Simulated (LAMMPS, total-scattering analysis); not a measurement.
## A molecular-dynamics model of 76TiO2-20Nd2O3-4Gd2O3 (mol %) and its diffraction

Aim: the structure of 76TiO2-20Nd2O3-4Gd2O3 (mol %) at 300 K, and the X-ray and neutron patterns it would give.

Method: classical molecular dynamics (LAMMPS) with the Morse and Coulomb pair potential with partial charges (Pedone, Malavasi, Menziani, Cormack and Segre, J. Phys. Chem. B 110, 11780 (2006)). Composition: Ti 21.9, Nd 11.3, Gd 2.4, O 64.4 atom %; 497 atoms.

## The run

The step of 2 fs has to resolve the fastest vibration, that of the lightest atoms and stiffest bonds. The random start is relaxed with capped moves and melted at fixed volume, so that it is forgotten as far as a few ps allow. The hottest part of the cooling also runs at fixed volume, because an open network can foam at zero pressure; below that the barostat finds the density. Long-range Coulomb forces go by PPPM, as in the potential's fit.

Contents of in.lmp:

```
# melt and quench of 76TiO2-20Nd2O3-4Gd2O3 (mol %)
units metal
atom_style charge
boundary p p p
region box block 0 18.6751 0 18.6751 0 18.6751
create_box 4 box
mass 1 47.8670   # Ti
mass 2 144.2420   # Nd
mass 3 157.2500   # Gd
mass 4 15.9990   # O
create_atoms 1 random 109 5750 NULL overlap 1.5 maxtry 2000
create_atoms 2 random 56 5757 NULL overlap 1.5 maxtry 2000
create_atoms 3 random 12 5764 NULL overlap 1.5 maxtry 2000
create_atoms 4 random 320 5771 NULL overlap 1.5 maxtry 2000
pair_style hybrid/overlay pedone 5.5 coul/long 8.0
pair_coeff * * coul/long
pair_coeff 1 4 pedone 0.024235 2.254703 2.708943 1   # Ti-O
pair_coeff 2 4 pedone 0.014580 1.825100 3.398717 3   # Nd-O
pair_coeff 3 4 pedone 0.000132 2.013000 4.351589 3   # Gd-O
pair_coeff 4 4 pedone 0.042395 1.379316 3.618701 22   # O-O
set type 1 charge 2.4
set type 2 charge 1.8
set type 3 charge 1.8
set type 4 charge -1.2
kspace_style pppm 1.0e-4
neigh_modify delay 0 every 1 check yes
thermo_style custom step time temp pe press density
thermo_modify norm yes
timestep 0.002
thermo 100
minimize 1e-4 1e-4 200 2000
reset_timestep 0
velocity all create 3500 5751 mom yes dist gaussian
fix lim all nve/limit 0.05
fix lan all langevin 3500 3500 0.2 5752 zero yes
thermo 500
run 1000 post no
unfix lim
unfix lan
thermo 1333
fix md all nvt temp 3500 3500 0.2
run 4000 post no
unfix md
thermo 650
fix md all nvt temp 3500 2200 0.2
run 1300 post no
unfix md
thermo 380
fix md all npt temp 2200 300 0.2 iso 0 0 2
run 1900 post no
unfix md
thermo 1250
fix md all npt temp 300 300 0.2 iso 0 0 2
run 2500 post no
unfix md
print "== production at 300 K"
dump d all custom 200 s0.traj id type xu yu zu
dump_modify d sort id format float %.3f
thermo 100
fix md all npt temp 300 300 0.2 iso 0 0 2
run 4000 post no
unfix md
undump d
```

```console
$ lmp -in in.lmp -log none -nocite
```

```text
[a thinned log: between the lines shown up to 5 are left out unmarked, longer gaps are marked]
LAMMPS (22 Jul 2025 - Update 4)
Created orthogonal box = (0 0 0) to (18.6751 18.6751 18.6751)
Created 109 atoms
Created 56 atoms
Created 12 atoms
Created 320 atoms
PPPM initialization ...
  G vector (1/distance) = 0.37975195
  grid = 20 20 20
  estimated relative force accuracy = 7.1034705e-05
   Step          Time           Temp          PotEng         Press         Density
         0   0              0              0.61121525     1115238.7      5.1759897
        92   0.184          0             -13.479528      87713.118      5.1759897
Loop time of 0.258874 s on 1 MPI rank(s) for 92 steps with 497 atoms
  Stopping criterion = energy tolerance
   Step          Time           Temp          PotEng         Press         Density
   Step          Time           Temp          PotEng         Press         Density
      5000   10             3544.8105     -13.060119      152120.83      5.1759897
      5850   11.7           2934.0309     -13.191234      133734.66      5.1759897
      6460   12.92          2043.4932     -13.291057      21145.963      4.6459457
      8200   16.4           476.40573     -13.541747      2733.7741      4.3229534
     10000   20             297.50375     -13.573417     -159.4699       4.3383159
     10700   21.4           294.10192     -13.572333      3742.8617      4.3423549
Loop time of 5.65072 s on 1 MPI rank(s) for 2500 steps with 497 atoms
== production at 300 K (one thermo line in eight is kept)
   Step          Time           Temp          PotEng         Press         Density
     10700   21.4           294.10192     -13.572332      3743.0137      4.3423549
     11500   23             318.45491     -13.573921      920.61306      4.346641
     12300   24.6           292.31556     -13.572735     -3944.3183      4.3147732
     13100   26.2           306.41817     -13.572037     -3602.5467      4.3137614
     13900   27.8           291.1603      -13.574823      1185.8686      4.3452057
     14700   29.4           298.94664     -13.574599     -3158.9795      4.3200405
Loop time of 9.01164 s on 1 MPI rank(s) for 4000 steps with 497 atoms
```

Run time: 32 s on 1 thread of Arm Neoverse V2, with other jobs on the host, peak memory 0.1 GiB.

## Analysis

S(Q) is the Faber–Ziman total, Σ ci cj fi fj (Sij − 1)/⟨f⟩² + 1. Below 4 Å⁻¹ the partials are summed on the cell's own reciprocal vectors (from 0.32 Å⁻¹) and folded with a Gaussian of σ = 0.07 Å⁻¹; above it they are transforms of g(r) out to 9.9 Å, tapered over the last 40 %. X-rays take neutral-atom form factors; neutrons are left out, since Gd absorb resonantly. G(r) = 4πrρ₀[g(r) − 1] carries the resolution of a Lorch-windowed transform up to 18 Å⁻¹. The patterns are simulated, not measured. The potential has fixed partial charges and no three-body term, so angles and changes of cation coordination with composition are its weak points, and some glasses come out too dense. It is averaged over 20 frames.

| T (K) | state | density (g/cm³) | first clear X-ray maximum (Å⁻¹) | its height (X-ray) | Ti–O (Å) | O around Ti | Gd–O (Å) | O around Gd | Nd–O (Å) | held | D over the elements, rough (10⁻⁹ m²/s) |
| --- | --- | --- | --- | --- | --- | --- | --- | --- | --- | --- | --- |
| 300 | rigid | 4.342 | 2.00 | 2.06 | 1.79 | 4.52 | 2.25 | 6.00 | 2.38 | pressure | - |

X-ray S(Q):

```csv
Q (Å⁻¹),300 K
0.8,-0.51
1.1,-0.51
1.4,-0.24
1.7,0.73
2.0,2.06
2.3,1.05
2.6,0.22
2.9,0.68
3.2,0.94
3.5,1.21
3.8,1.31
4.1,1.20
4.4,0.84
4.7,0.76
5.0,0.86
5.3,1.03
5.6,1.18
5.9,1.11
6.2,0.93
6.5,0.92
6.8,0.96
7.1,0.93
7.4,1.02
7.7,1.09
8.0,1.01
8.3,1.00
8.6,1.03
8.9,1.00
```

At 300 K the maxima of S(Q), Q in Å⁻¹ (height), are X-ray: 2.00 (2.06), 3.65 (1.41), 3.92 (1.39), 5.67 (1.19). Its shells:

```csv
pair,first peak (Å),g there,first minimum (Å),g there,neighbours,X-ray weight (f = Z)
Ti–O,1.79,14.2,2.60,0.06,"4.5 O per Ti, 1.5 Ti per O",0.15
Gd–O,2.25,6.4,3.16,0.33,"6.0 O per Gd, 0.2 Gd per O",0.05
Nd–O,2.38,5.5,3.18,0.31,"6.2 O per Nd, 1.1 Nd per O",0.21
O–O,2.83,2.9,4.32,0.64,12.8,0.08
Ti–Gd,3.47,3.8,4.96,0.44,"0.8 Gd per Ti, 7.0 Ti per Gd",0.04
Ti–Ti,3.52,3.7,4.04,0.56,3.5,0.07
Nd–Nd,3.57,3.0,5.22,0.41,3.9,0.14
Nd–Gd,3.75,2.5,4.76,0.78,"0.7 Gd per Nd, 3.1 Nd per Gd",0.06
Ti–Nd,3.80,2.9,4.72,0.54,"3.5 Nd per Ti, 6.7 Ti per Nd",0.20
```

Bonded neighbours (only these pairs count: cutoffs Ti–O 2.6 Å, Nd–O 3.18 Å, Gd–O 3.16 Å): Ti: 4 59 %, 5 31 %, 6 9.6 %; Nd: 4 0.9 %, 5 20 %, 6 47 %, 7 31 %, 8 1.8 %; Gd: 4 2.1 %, 5 29 %, 6 50 %, 7 8.3 %, 8 10 %; O: 2 27 %, 3 62 %, 4 10 %. For Nd–O and Gd–O g doesn't fall to zero at the cutoff, so those shares hang on where it is put. O–Ti–O peak at 106°, O–Nd–O peak at 82° and O–Gd–O peak at 86°. These counts come from 4 frames.

The tapered transform alone would put 2.02 at the X-ray maximum of 2.00 Å⁻¹, where the reciprocal vectors give 2.06; the two routes agree.

**Reading.** The first Ti–O shell holds 4.5 O at 1.79 Å, and g falls to nearly zero behind it. The first Gd–O shell holds 6.0 O at 2.25 Å. Anions around each cation, with the position of the first peak: Nd 6.2 (Nd–O 2.38 Å, to 3.18 Å), Gd 6.0 (Gd–O 2.25 Å, to 3.16 Å) and Ti 4.5 (Ti–O 1.79 Å, to 2.60 Å). The quench is many orders of magnitude faster than melt spinning, so the glass is little relaxed.

[Logs are printed without paths, hosts, clocks, repeated set-up lines and the standing remarks that a program may print on its own settings, such as how far it seeks lower states.]
